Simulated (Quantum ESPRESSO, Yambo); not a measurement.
# SnS2 (Berndtite-2T): G0W0 on several meshes in Yambo, part 2 of 2

How does the mesh move the gap of SnS2 (Berndtite-2T)?

Quantum ESPRESSO 7.5 and Yambo 5.3.0; PBE and many-body steps on it, plane waves. Known limits of the many-body steps: not at the basis limit; no spin-orbit coupling; coarse k mesh.

So far. Step 4 (6×6×4): The gap on the mesh goes from 1.46 eV to 2.44 eV, a correction of +0.98 eV. Step 5 (Empty states on the mesh, 3×3×2 mesh, 98 bands): On this mesh the gap is 1.903 eV.

The database entry behind the starting cell differs from later determinations by our own check (c about 0.5 % short), so it need not match the best structure at ambient conditions.

### 6. Conversion and set-up

This step: Yambo 5.3.0; conversion and set-up on PBE, plane waves, norm-conserving pseudopotentials.

Started as:

```bash
(cd o/x.save; p2y > p2y.log; mv SAVE ../..); yambo > setup.log
```

Log:

```text
 Yambo, version 5.3.0

 [02] CORE Variables Setup
 =========================

  [02.01] Unit cells
  ==================

  Cell kind             :  HCP
  Atoms in the cell     :  Sn  S
  number of Sn atoms    :  1
  number of S  atoms    :  2

  List of atomic masses
  Mass of Sn    :  118.7100
  Mass of S     :  32.06000

  List of atomic coordinates    : [cc]
  Sn1       :  0.000000  0.000000  0.000000  order 1
  S1       : -0.34384E-09   3.9703       2.7722      order 2
  S2       :  3.438357  1.985136  8.316685  order 3

[...]
IBZ Q-points                                      :   6
 BZ  Q-points                                      :  18

 K/Q-points units:
 rlu = crystal or reduced units; cc = cartesian coordinates; iku = interal k-units

 Q [1]          [rlu]:  0.000000  0.000000  0.000000
 Q [2]          [rlu]:  0.000000  0.000000 -0.500000
 Q [3]          [rlu]: -0.28299E-16  0.33333       0.0000
 Q [4]          [rlu]: -0.28299E-16  0.33333     -0.50000
 Q [5]          [rlu]:  0.333333  0.333333  0.000000
 Q [6]          [rlu]:  0.333333  0.333333 -0.500000

  [03.01] X indexes
  =================

   [03.01.01] Sigma indexes
   ========================

 [06] Game Over & Game summary
```

### 7. 3×3×2

This step: G0W0 on PBE, plane waves, norm-conserving pseudopotentials.

gw11.in reads:

```
HF_and_locXC
gw0
dyson
ppa
em1d
rim_cut
RandQpts= 1000000
RandGvec= 1 RL
EXXRLvcs= 84 Ry
VXCRLvcs= 336 Ry
Chimod= "HARTREE"
% BndsRnXp
 1 | 98 |
%
NGsBlkXp= 9 Ry
% LongDrXp
 1 | 1 | 1 |
%
% GbndRnge
 1 | 98 |
%
DysSolver= "n"
ExtendOut
PPAPntXp= 27.21138 eV
% QPkrange
 1 | 1 | 16 | 19 |
 4 | 4 | 16 | 19 |
%
```

Started as:

```bash
OMP_NUM_THREADS=1 mpirun -n 8 yambo -F gw11.in -J gw11 -C gw11 > gw11.log
```

Log:

```text
 Yambo, version 5.3.0

 [02] CORE Variables Setup
 =========================

  [... cell, symmetries and grids as in the set-up ...]

  [02.05] Energies & Occupations
  ==============================

  [X] === General ===
  [X] Electronic Temperature                        :  0.000000  0.000000 [eV K]
  [X] Bosonic    Temperature                        :  0.000000  0.000000 [eV K]
  [X] Finite Temperature mode                       : no
  [X] El. density                                   :  0.50524E+24 [cm-3]
  [X] Fermi Level                                   :  7.581525 [eV]

  [X] === Gaps and Widths ===
  [X] Conduction Band Min                           :  1.903267 [eV]
  [X] Valence Band Max                              :  0.000000 [eV]
  [X] Filled Bands                                  :  17
  [X] Empty Bands                                   :   18   98
  [X] Direct Gap                                    :  1.966743 [eV]
  [X] Direct Gap localized at k                     :  1
  [X] Indirect Gap                                  :  1.903267 [eV]
  [X] Indirect Gap between kpts                     :   1   4
  [X] Last valence band width                       :  1.432691 [eV]
  [X] 1st conduction band width                     :  1.220581 [eV]

 [03] Transferred momenta grid and indexing
 ==========================================

 IBZ Q-points                                      :   6
 BZ  Q-points                                      :  18

 K/Q-points units:
 rlu = crystal or reduced units; cc = cartesian coordinates; iku = interal k-units

 Q [1]          [rlu]:  0.000000  0.000000  0.000000
 Q [2]          [rlu]:  0.000000  0.000000 -0.500000
 Q [3]          [rlu]: -0.28299E-16  0.33333       0.0000
[...]
NLCC RL compoments                               :   47183
  PP Number of Atomic Species                      :  2
  NLCC RL compoments                               :   47183

 [xc] E_xc :  -22.40595 [Ha]
      E_xc :  -44.81191 [Ry]

  Local XC kind (lXC) : Perdew, Burke & Ernzerhof(X)+Perdew, Burke & Ernzerhof(C)
  Non-Local XC kind (nlXC) : Hartree-Fock

  Corrections @ K [1] :  [eV]
 <16|nlXC|16> = -16.33286 -0.14176E-17 <16|lXC|16> = -13.68440  0.75527E-15
 <17|nlXC|17> = -16.12406 -0.14065E-16 <17|lXC|17> = -13.52340  0.000000
 <18|nlXC|18> = -8.925456 -0.37686E-17 <18|lXC|18> = -13.10478  0.000000
[...]
Corrections @ K [4] :  [eV]
[...]
<18|nlXC|18> = -9.002577 -0.52660E-18 <18|lXC|18> = -12.86841  0.000000
 <19|nlXC|19> = -6.309378  0.18159E-18 <19|lXC|19> = -11.00127  0.000000

 [08] Dyson equation: Newton solver
 ==================================

  [08.01] G0W0 (W PPA)
  ====================

  [  GW  ] Bands range     :    1   98
  [GW/PPA] G damping       :  0.100000 [eV]

  QP @ state[ 1 ] K range:  1  1
  QP @ state[ 1 ] b range:  16  19
  QP @ state[ 2 ] K range:   4   4
  QP @ state[ 2 ] b range:  16  19

   Sc/G bands                                       :    1   98
   Sc/G damping                                     :  0.100000 ev
   Sc bands terminator                              : no
   Sx RL components                                 :   5895

   QP @ state[ 1 ] K range                          :  1  1
   QP @ state[ 1 ] b range                          :  16  19
   QP @ state[ 2 ] K range                          :   4   4
   QP @ state[ 2 ] b range                          :  16  19
   GF energies kind                                 : Perdew, Burke & Ernzerhof(X)+Perdew, Burke & Ernzerhof(C)
   GF WF`s kind                                     : Perdew, Burke & Ernzerhof(X)+Perdew, Burke & Ernzerhof(C)
   Xs energies kind                                 : Perdew, Burke & Ernzerhof(X)+Perdew, Burke & Ernzerhof(C)
   Xs WF`s kind                                     : Perdew, Burke & Ernzerhof(X)+Perdew, Burke & Ernzerhof(C)

 [11] Game Over & Game summary
```

Numbers from this step:

```yaml
g0w0_gap_on_the_points_computed: 2.825 eV
starting_gap_on_the_mesh: 1.903 eV
k_of_the_valence_top: 0, 0, 0
k_of_the_conduction_bottom: 0, 0.3333, -0.5
least_direct_g0w0_gap_on_the_computed_points: 2.911 eV
z_at_the_valence_top: 0.7740
z_at_the_conduction_bottom: 0.7976
```

Against G0W0 in Yambo (6×6×4 mesh, 98 bands, screening to 122.5 eV, Godby-Needs plasmon pole), the gap moves by +0.383 eV.

### 8. The runs together

```csv
run,mesh,bands,screening cutoff (eV),DFT gap (eV),gap on the mesh (eV),direct (eV)
6×6×4,6×6×4,98,122.5,1.461,2.442,2.895
3×3×2,3×3×2,98,122.5,1.903,2.825,2.911
```

### 9. What came out

| Item | Value |
| --- | --- |
| 6×6×4 | 2.442 eV |
| 3×3×2 | 2.825 eV |
| known limits | not at the basis limit; no spin-orbit coupling; coarse k mesh |

**Reading.** 3×3×2: +0.383 eV against 6×6×4, +0.443 eV of it in the start. Bands and cutoff are finite, so the gap is not at the basis limit. The miss can reach some tenths of an eV and take either sign; the mesh is an error of its own. In the G0W0 runs levels were corrected at 2 k points alone, so a gap called «on the mesh» is the least over those, and an edge elsewhere would be missed. The many-body steps are scalar-relativistic: spin-orbit coupling is not in them.

[Paths, hosts, dates, memory and timing lines, banners, echoed tables and standing remarks are left out of the program output.]

[Logs are printed without paths, hosts, clocks, repeated set-up lines and the standing remarks that a program may print on its own settings, such as how far it seeks lower states.]

[Runs of the session that timed out or met a known fault of the program may be left out.]

[Hosts, paths, dates, database ids (printed as entryN), source tags and the programs' standing remarks are cut or masked in the printed files.]
